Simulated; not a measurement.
# Al2GaN3 (Cm):V_N (site 1), thermodynamic levels from a 24-atom cell

Wanted: the transition levels of a vacancy in Al2GaN3 (Cm), from a cell of 24 host atoms with 1 N taken out.

Main program and level: unnamed code; place-levels on LDA runs: charge-transition levels and formation energies with image-charge correction and potential alignment at the atomic sites; PAW set soft_1.

### Step 1. The structure

The cell holds 23 atoms: 8 Al, 4 Ga and 11 N. Its edges and angles: a = 6.218 Å, b = 5.903 Å, c = 7.359 Å, α = 104.3°, β = 90.0°, γ = 105.3°. It derives from Al2GaN3 (space group Cm). Nearest the centre at fractional (0.409, 0.637, 0.515): Al2 at 1.89 Å, Al3 at 1.89 Å, Al14 at 1.89 Å, Al1 at 1.90 Å, N9 at 3.06 Å, N11 at 3.06 Å, N23 at 3.06 Å, N10 at 3.08 Å.

Coordinates:

```xyz
23
Lattice="0.0000 -6.2183 0.0000 -5.6950 1.5546 -0.0004 1.8810 0.0000 -7.1143" Properties=species:S:1:pos:R:3 pbc="T T T"
Al   -4.3275   -1.5546   -2.7693
Al   -2.9686   -1.5546   -5.5263
Al   -1.7051    0.0000   -3.1628
Al   -0.4033   -1.5546   -0.8039
Ga   -3.0473    0.0000   -0.4098
Ga    0.1088   -1.5546   -5.1355
N    -1.3349    0.0000   -1.3155
N    -3.8839    0.0000   -6.0640
N    -1.3141   -1.5546   -6.4161
N    -0.0231    0.0000   -4.0197
N    -4.4514    0.0000   -1.7274
Al   -4.3275   -4.6637   -2.7693
Al   -2.9686   -4.6637   -5.5263
Al   -1.7051   -3.1091   -3.1628
Al   -0.4033   -4.6637   -0.8039
Ga   -3.0473   -3.1091   -0.4098
Ga    0.1088   -4.6637   -5.1355
N    -1.3349   -3.1091   -1.3155
N    -3.8839   -3.1091   -6.0640
N    -2.6570   -4.6637   -3.6645
N    -1.3141   -4.6637   -6.4161
N    -0.0231   -3.1091   -4.0197
N    -4.4514   -3.1091   -1.7274
```

Screening for the image-charge correction: ε∞ = principal values (4.83, 4.83, 5.02), ε0 = principal values (8.52, 8.52, 9.75), computed on the host (DFPT, PBEsol, on the LDA cell), and a cell off the functional's own equilibrium shifts the ionic part.

The cell's shortest repeat is 5.9 Å.

### Step 2. What was run first

A transition level is the Fermi level at which two charge states cost the same, so each charge needs its own total energy, at its own relaxed structure.

Each atom starts 0.05 Å or so off its site in a random direction. Forces are taken at one point at (¼, ¼, ¼). The cell holds 1 electron fewer than the neutral one, with a uniform background that keeps it neutral on the whole.

The sampling was tested on the host first: at the k-points planned (1x1x1 shifted 0.25 0.25 0.25) its energy lies -0.001 eV an atom from the dense-mesh value, under the bound of 0.02 eV set for this test; that bounds the host's error, not the defect's.

One state's input; the others differ in charge, spin, start and seed, and in occupations where the table says so.

The input, qp1.relax/input.yaml:

```yaml
crystal:
  lattice:
    - [0.0, -3.10914157, 0.0]
    - [-5.69501516, 1.55457079, -0.00036907]
    - [1.88096901, 0.0, -7.11426901]
  atoms:
    - { symbol: Al, position: [0.94421596, 0.88843192, 0.38921892] }
    - { symbol: Al, position: [0.88890255, 0.7778051, 0.77675558] }
    - { symbol: Al, position: [0.22311025, 0.4462205, 0.4445414] }
    - { symbol: Al, position: [0.55406818, 0.10813635, 0.11298589] }
    - { symbol: Ga, position: [0.27704601, 0.55409203, 0.05757506] }
    - { symbol: Ga, position: [0.60965298, 0.21930596, 0.72185229] }
    - { symbol: "N", position: [0.14773427, 0.29546855, 0.18489587] }
    - { symbol: "N", position: [0.48174793, 0.96349585, 0.85231722] }
    - { symbol: "N", position: [0.8183308, 0.6366616, 0.51505483] }
    - { symbol: "N", position: [0.76430855, 0.52861709, 0.90184005] }
    - { symbol: "N", position: [0.09533798, 0.19067595, 0.56500342] }
    - { symbol: "N", position: [0.43090955, 0.86181909, 0.24276046] }
  supercell: [2, 1, 1]
  defects: [{ vacancy: 8 }]
total_charge: 1
basis:
  ecutwfc: 420
  xc_grid: 2
hamiltonian:
  xc: lda
  pseudopotentials: { kind: paw, paw: { folder: soft_1 }, xc_functional: pbe }
kpoints:
  mp_grid: { grid: [1, 1, 1], shift: [0.25, 0.25, 0.25] }
scf:
  occupations: { method: fixed }
  max_iter: 60
output:
  forces: true
  charged_corrections:
    epsilon: [[4.98, 0.0, -0.08], [0.0, 4.83, 0.0], [-0.08, 0.0, 4.87]]
    static_epsilon: [[9.47, 0.0, -0.51], [0.0, 8.52, 0.0], [-0.51, 0.0, 8.8]]
relax:
  f_tol: 0.02
  max_steps: 80
  random_displacement: { amplitude: 0.05, seed: 66 }
checkpoint:
  write: "../qp1.relax.run"
  compress: false
  write_wavefunctions: true
  write_every: 100000
```

Command:

```console
> dft run input.yaml --threads 8 --pin off --max-ram 15073MiB --backend cpu --events-out ev --progress --plain --runs-dir out
```

The relaxed structure is kept and the sampling changed to a 2×2×2 shifted mesh.

The run of this state that the levels use, under LDA:

The input, qp1.point/input.yaml:

```yaml
crystal:
  checkpoint: "../qp1.relax.run"
  host: checkpoint
total_charge: 1
basis:
  ecutwfc: 420
  xc_grid: 2
hamiltonian:
  xc: lda
  pseudopotentials: { kind: paw, paw: { folder: soft_1 }, xc_functional: pbe }
kpoints:
  mp_grid: { grid: [2, 2, 2], shift: [0.5, 0.5, 0.5] }
scf:
  occupations: { method: fermi_dirac, width: 0.01 }
  max_iter: 60
output:
  forces: true
  eigenvalues: true
  charged_corrections:
    epsilon: [[4.98, 0.0, -0.08], [0.0, 4.83, 0.0], [-0.08, 0.0, 4.87]]
    static_epsilon: [[9.47, 0.0, -0.51], [0.0, 8.52, 0.0], [-0.51, 0.0, 8.8]]
    defect_position: [0.409165, 0.636662, 0.515055]
  eigenstates: { localisation: true }
  populations: true
  band_densities: [{ bands: [v1, v1] }, { bands: [c1, c1] }]
  write_density: true
  write_potential: true
  volumetric_format: npy
checkpoint:
  write: "../qp1.point.run"
  compress: false
  write_wavefunctions: false
  write_every: 100000
```

Relaxations under LDA at one point at (¼, ¼, ¼); times on 8 threads of Arm Neoverse V2, shared host:

| charge | moment (μB) | occupations | outcome | steps | largest displacement against the far atoms (Å) | time |
| --- | --- | --- | --- | --- | --- | --- |
| 0 | 1 | fixed | converged | 7 | 0.10 | 6.5 s |
| +1 | 0 | fixed | converged | 8 | 0.09 | 4 s |
| +2 | 1 | fixed | converged | 7 | 0.31 | 6.1 s |

Single points under LDA at a 2×2×2 shifted mesh; times on 8 threads of Arm Neoverse V2, shared host:

| charge | moment (μB) | occupations | outcome | time |
| --- | --- | --- | --- | --- |
| 0 | 1 | fermi-dirac | converged | 6 s |
| +1 | 0 | fermi-dirac | converged | 2.5 s |
| +2 | 1 | fermi-dirac | converged | 6.2 s |

Distances (Å) from the ideal centre to the nearest atoms after relaxation with LDA:

| charge | moment (μB) | 1. | 2. | 3. | 4. | 5. | 6. |
| --- | --- | --- | --- | --- | --- | --- | --- |
| 0 | 1 | Al 1.82 | Al 1.85 | Al 1.88 | Al 1.95 | N 2.99 | N 3.01 |
| +1 | 0 | Al 1.92 | Al 1.94 | Al 1.95 | Al 1.99 | N 3.04 | N 3.06 |
| +2 | 1 | Al 2.00 | Al 2.06 | Al 2.12 | Al 2.20 | N 3.05 | N 3.07 |

### Step 3. place-levels, LDA, a 2×2×2 shifted mesh

A charged cell interacts with its images and the background, and its potential has another zero than the host's. place-levels removes the first by a point-charge model, screened by the static dielectric constant since the ions have relaxed around the charge, and the second by comparing potentials at atoms far from the defect.

The host is a run of the defect-free crystal in the same cutoffs, grids and k-points, so that basis and sampling errors cancel in part in the differences. Its band edges come from a run of the primitive cell that searches the zone for them. Chemical potentials are energies per atom of N (N2 molecule), run with the same functional and cutoff.

The input, levels.point.yaml:

```yaml
host:
  run: host.point.run
  levels_from: { run: edges.point.run }
states: [q0_M1.point.run, qp1.point.run, qp2_M1.point.run]
geometry_from:
  q0_M1.point.run: q0_M1.relax.run
  qp1.point.run: qp1.relax.run
  qp2_M1.point.run: qp2_M1.relax.run
  host.point.run: host.relax.run
chemical_potentials:
  "N":
    energy: -373.581042
    dataset: "<sha256 of the dataset>"
epsilon:
  - [4.98, 0.0, -0.08]
  - [0.0, 4.83, 0.0]
  - [-0.08, 0.0, 4.87]
static_epsilon:
  - [9.47, 0.0, -0.51]
  - [0.0, 8.52, 0.0]
  - [-0.51, 0.0, 8.8]
vertical:
  - { from: qp1.point.run, to: qp1.point_neutral.run }
  - { from: qp2_M1.point.run, to: qp2_M1.point_neutral.run }
```

Command:

```console
> dft place-levels levels.point.yaml -- --threads 8 --pin off --max-ram 15073MiB
```

Numbers of over 12 decimals in the logs are rounded to 6 here.

The log of the run:

```text
[... repeated set-up lines and file paths are left out, and long positions are rounded to six places ...]
(+2/+1) 0.267 eV beneath the valence edge, in the valence band
(+1/0) 3.258 eV above the valence edge, 0.285 eV under the conduction edge
formation energy of charge +2: +3.580 eV with the Fermi level at the valence edge
formation energy of charge +1: +3.313 eV with the Fermi level at the valence edge
formation energy of charge 0: +6.572 eV with the Fermi level at the valence edge
vertical +1 to 0: no energy, since no alignment is typed
  the change from vertical[0].from (qp1.point.run) to vertical[0].to (qp1.point_neutral.run): by its potential at epsilon [[4.98, 0, -0.08], [0, 4.83, 0], [-0.08, 0, 4.87]] it stands at 0.431 0.653 0.507, with an rms radius of about 2.1 Å (1.2 1.2 1.3 Å [...]
vertical +2 to 0: no energy, since no alignment is typed
  the change from vertical[1].from (qp2_M1.point.run) to vertical[1].to (qp2_M1.point_neutral.run): by its potential at epsilon [[4.98, 0, -0.08], [0, 4.83, 0], [-0.08, 0, 4.87]] it stands at 0.429 0.637 0.496, with an rms radius of about 2.2 Å (1.2 1.2 1.3 Å [...]
  edges by lda of host.levels_from (edges.point.run), its mesh sampled to repeats of 27.98 Å (the valence edge +0.229 eV and the conduction edge -1.230 eV from those of the host's own run), gap 3.544 eV; the host is sampled to repeats of 14.72 Å
  the defect's cells are sampled to repeats of 14.72 Å, like sampling
  charge +2: -23086.0817 eV with its correction of +0.525 eV, at epsilon [[9.47, 0, -0.51], [0, 8.52, 0], [-0.51, 0, 8.8]], aligned at sites: -0.4562 eV, mean over 19 atomic sites at or beyond 2.95 Å from the host's site at [0.4094, 0.6371, 0.5155] by the [...]
  charge +1: -23078.3310 eV with its correction of -0.014 eV, at epsilon [[9.47, 0, -0.51], [0, 8.52, 0], [-0.51, 0, 8.8]], aligned at sites: -0.3735 eV, mean over 19 atomic sites at or beyond 2.95 Å from the host's site at [0.4094, 0.6371, 0.5155] by the [...]
  charge 0: +0.000 eV for its dipole among its images, +0.003 omitted
  of states[2] (qp2_M1.point.run): it parts from the run at its places by a charge that spreads by about 1.2 Å along one vector (1 Å or more is wide), by its potential at epsilon [[4.98, 0, -0.08], [0, 4.83, 0], [-0.08, 0, 4.87]], taken for that of held ions [...]
  of states[1] (qp1.point.run): it parts from the run at its places by a charge that spreads by about 1.2 Å along one vector (1 Å or more is wide), by its potential at epsilon [[4.98, 0, -0.08], [0, 4.83, 0], [-0.08, 0, 4.87]], taken for that of held ions [...]
  of states[0] (q0_M1.point.run): its alignment with the host at atomic sites is doubtful: the mean over the far sites moves by -0.0569 eV from their farther parts to their nearer, more than 0.05 eV. [...]
  of vertical[0].from (qp1.point.run): its displacements don't fall off away from the defect: farther atoms stand 0.011 Å off the host's places. [...]
  of vertical[0].to (qp1.point_neutral.run): its displacements don't fall off away from the defect: farther atoms stand 0.011 Å off the host's places. [...]
  of vertical[1].from (qp2_M1.point.run): its displacements don't fall off away from the defect: farther atoms stand 0.023 Å off the host's places. [...]
  of vertical[1].to (qp2_M1.point_neutral.run): its displacements don't fall off away from the defect: farther atoms stand 0.023 Å off the host's places. [...]
```

Run time: 0.21 s. Hardware: 8 threads of Arm Neoverse V2, shared host.

Under LDA the gap is 3.54 eV, (+2/+1) -0.27 (outside the gap), (+1/0) 3.26 eV.

Levels between the charges placed, in eV above the valence top:

|  | gap (eV) | (+2/+1) | (+1/0) |
| --- | --- | --- | --- |
| LDA | 3.54 | -0.27 | 3.26 |

Corrections by state:

| charge | moment (μB) | image terms and alignment (eV) | band filling (eV) | ε used | over the lowest of its charge, as the program ranks them, band filling apart (eV) |
| --- | --- | --- | --- | --- | --- |
| +2 | 1.0 | 0.525 | - | principal values (8.52, 8.52, 9.75) | 0.000 |
| +1 | 0.0 | -0.014 | - | principal values (8.52, 8.52, 9.75) | 0.000 |
| 0 | 1.0 | 0.000 | - | - | 0.000 |

The charged structures listed were also run neutral, and place-levels reads from each pair, by the potential or the spins, how wide the charge is by which they differ; that can be the carrier of either run.

| charge | rms radius (Å) | spread where it is widest against the cell (Å) | wide from (Å) | reading |
| --- | --- | --- | --- | --- |
| +2 | 2.2 | 1.19 | 0.95 | wide |
| +1 | 2.1 | 1.19 | 0.95 | wide |

The neutral runs of these pairs need not share the spin of the lowest neutral state, and very wide values only mean spread over the cell.

From the program's caveats on the states, each cut to its opening words:

- charge +2 (1 μB), +1: it parts from the run at its places by a charge that spreads by about 1.2 Å along one vector (1 Å or more is wide), by its potential at epsilon [[4.98, 0, [...]
- charge +2 (1 μB): its alignment with the host at atomic sites is doubtful: the mean over the far sites moves by +0.0977 eV from their farther parts to their nearer, more than [...]
- charge +2 (1 μB): its displacements don't fall off away from the defect: farther atoms stand 0.023 Å off the host's places
- charge +1: its displacements don't fall off away from the defect: farther atoms stand 0.011 Å off the host's places
- charge 0 (1 μB): its alignment with the host at atomic sites is doubtful: the mean over the far sites moves by -0.0569 eV from their farther parts to their nearer, more than [...]

Chemical potentials of the elements' reference phases, run alike. Formation energy by charge state (elemental references; gap 3.54 eV):

| charge | at valence top (eV) | at conduction bottom (eV) | correction included (eV) |
| --- | --- | --- | --- |
| +2 | 3.58 | 10.67 | 0.52 |
| +1 | 3.31 | 6.86 | -0.01 |
| 0 | 6.57 | 6.57 | 0.00 |

```tsv
Fermi level (eV)	lowest formation energy (eV)
0.00	3.31
0.32	3.64
0.64	3.96
0.97	4.28
1.29	4.60
1.61	4.92
1.93	5.25
2.26	5.57
2.58	5.89
2.90	6.21
3.22	6.54
3.54	6.57
```

### Step 4. The same at the relaxations' own k-points

The relaxations' own energies give the levels at their sampling, for comparison.

The input, levels.relax_mesh.yaml:

```yaml
host:
  run: host.relax.run
  levels_from: { run: edges.relax.run }
states: [q0_M1.relax.run, qp1.relax.run, qp2_M1.relax.run]
chemical_potentials:
  "N":
    energy: -373.581042
    dataset: "<sha256 of the dataset>"
```

Command:

```console
> dft place-levels levels.relax_mesh.yaml -- --threads 8 --pin off --max-ram 15073MiB
```

The log of the run:

```text
(+2/+1) 0.218 eV beneath the valence edge, in the valence band
(+1/0) 3.105 eV above the valence edge, 0.438 eV under the conduction edge
formation energy of charge +2: +3.565 eV with the Fermi level at the valence edge
formation energy of charge +1: +3.346 eV with the Fermi level at the valence edge
formation energy of charge 0: +6.452 eV with the Fermi level at the valence edge
  edges by lda of host.levels_from (edges.relax.run), its mesh sampled to repeats of 27.98 Å (the valence edge +0.390 eV and the conduction edge -1.295 eV from those of the host's own run), gap 3.544 eV; the host is sampled to repeats of 9.63 Å
[... the lines on each state left out ...]
```

Elapsed: 0.08 s, on 8 threads.

Levels between neighbouring charges, in eV above the valence top:

|  | gap (eV) | (+2/+1) | (+1/0) |
| --- | --- | --- | --- |
| one point at (¼, ¼, ¼) | 3.54 | -0.22 | 3.11 |
| a 2×2×2 shifted mesh | 3.54 | -0.27 | 3.26 |

Going from one point at (¼, ¼, ¼) to a 2×2×2 shifted mesh moves the levels that carry no band-filling term by up to 0.15 eV and formation energies against the elements by up to 0.12 eV.

### Step 5. Placing the levels, LDA, k-mesh 1x1x1 Gamma

The energy is taken again at the zone centre alone, on the same structure.

The input, qp1.s0/input.yaml:

```yaml
crystal:
  checkpoint: "../qp1.relax.run"
  host: checkpoint
total_charge: 1
basis:
  ecutwfc: 420
  xc_grid: 2
hamiltonian:
  xc: lda
  pseudopotentials: { kind: paw, paw: { folder: soft_1 }, xc_functional: pbe }
kpoints:
  mp_grid: { grid: [1, 1, 1] }
scf:
  occupations: { method: fermi_dirac, width: 0.01 }
  max_iter: 60
output:
  forces: true
  eigenvalues: true
  charged_corrections:
    epsilon: [[4.98, 0.0, -0.08], [0.0, 4.83, 0.0], [-0.08, 0.0, 4.87]]
    static_epsilon: [[9.47, 0.0, -0.51], [0.0, 8.52, 0.0], [-0.51, 0.0, 8.8]]
    defect_position: [0.409165, 0.636662, 0.515055]
checkpoint:
  write: "../qp1.s0.run"
  compress: false
  write_wavefunctions: false
  write_every: 100000
```

It took 0.76 s on 8 threads; peak memory 0.34 GiB; 3.5 s of CPU time.

The input, levels.s0.yaml:

```yaml
host:
  run: host.s0.run
  levels_from: { run: edges.s0.run }
states: [q0_M1.s0.run, qp1.s0.run, qp2_M1.s0.run]
geometry_from:
  q0_M1.s0.run: q0_M1.relax.run
  qp1.s0.run: qp1.relax.run
  qp2_M1.s0.run: qp2_M1.relax.run
  host.s0.run: host.relax.run
chemical_potentials:
  "N":
    energy: -373.581042
    dataset: "<sha256 of the dataset>"
```

Command:

```console
> dft place-levels levels.s0.yaml -- --threads 8 --pin off --max-ram 15073MiB
```

The log of the run:

```text
(+2/+1) 0.327 eV beneath the valence edge (-0.879 eV without the band-filling correction), in the valence band
(+1/0) 3.772 eV above the valence edge, in the conduction band
formation energy of charge +2: +1.780 eV with the Fermi level at the valence edge
formation energy of charge +1: +1.452 eV with the Fermi level at the valence edge
formation energy of charge 0: +5.224 eV with the Fermi level at the valence edge
  edges by lda of host.levels_from (edges.s0.run), its mesh sampled to repeats of 27.98 Å (the valence edge -0.152 eV and the conduction edge -0.064 eV from those of the host's own run), gap 3.544 eV; the host is sampled to repeats of 5.90 Å
[... the lines on each state left out ...]
```

The job ended after 0.13 s (8 threads).

Under LDA the gap is 3.54 eV, (+2/+1) -0.33 (outside the gap) (with band filling), (+1/0) 3.77 (outside the gap) eV.

### Step 6. place-levels, LDA, k-mesh 1x1x1 quarter point

The energy is taken again at one point at (¼, ¼, ¼), on the same structure.

qp1.s1/input.yaml, as its differences from qp1.s0/input.yaml of step 5:

```diff
@@ -11,5 +11,5 @@
 kpoints:
-  mp_grid: { grid: [1, 1, 1] }
+  mp_grid: { grid: [1, 1, 1], shift: [0.25, 0.25, 0.25] }
 scf:
-  occupations: { method: fermi_dirac, width: 0.01 }
+  occupations: { method: fixed }
   max_iter: 60
@@ -23,3 +23,3 @@
 checkpoint:
-  write: "../qp1.s0.run"
+  write: "../qp1.s1.run"
   compress: false
```

The job ended after 0.99 s (8 threads; peak memory 0.38 GiB; 5 s of CPU time).

The input, levels.s1.yaml:

```yaml
host:
  run: host.s1.run
  levels_from: { run: edges.s1.run }
states: [q0_M1.s1.run, qp1.s1.run, qp2_M1.s1.run]
geometry_from:
  q0_M1.s1.run: q0_M1.relax.run
  qp1.s1.run: qp1.relax.run
  qp2_M1.s1.run: qp2_M1.relax.run
  host.s1.run: host.relax.run
chemical_potentials:
  "N":
    energy: -373.581042
    dataset: "<sha256 of the dataset>"
```

Command:

```console
> dft place-levels levels.s1.yaml -- --threads 8 --pin off --max-ram 15073MiB
```

The log of the run:

```text
(+2/+1) 0.218 eV beneath the valence edge, in the valence band
(+1/0) 3.105 eV above the valence edge, 0.438 eV under the conduction edge
formation energy of charge +2: +3.565 eV with the Fermi level at the valence edge
formation energy of charge +1: +3.346 eV with the Fermi level at the valence edge
formation energy of charge 0: +6.452 eV with the Fermi level at the valence edge
[...]
[... the lines on each state left out ...]
```

The job ended after 0.13 s (8 threads).

Under LDA the gap is 3.54 eV, (+2/+1) -0.22 (outside the gap), (+1/0) 3.11 eV; the stage before (LDA, at other k-points) gave a gap of 3.54 eV and levels within 0.67 eV of these.

(Continued in part 2 of 2.)

[Logs are printed without paths, hosts, clocks, repeated set-up lines and the standing remarks that a program may print on its own settings, such as how far it seeks lower states.]

[Hosts, paths, dates, database ids (printed as entryN), source tags and the programs' standing remarks are cut or masked in the printed files.]

[Where a table of states has a column of steps, it counts the stored structures, which are thinned; the runs took as many ionic steps or more.]

[A defect's name tells the site on which it was built; relaxed atoms can leave that site.]

[For some hosts the program warned that the k-mesh of the response run may be too coarse for force constants and the static dielectric constant; such warnings are not shown here.]
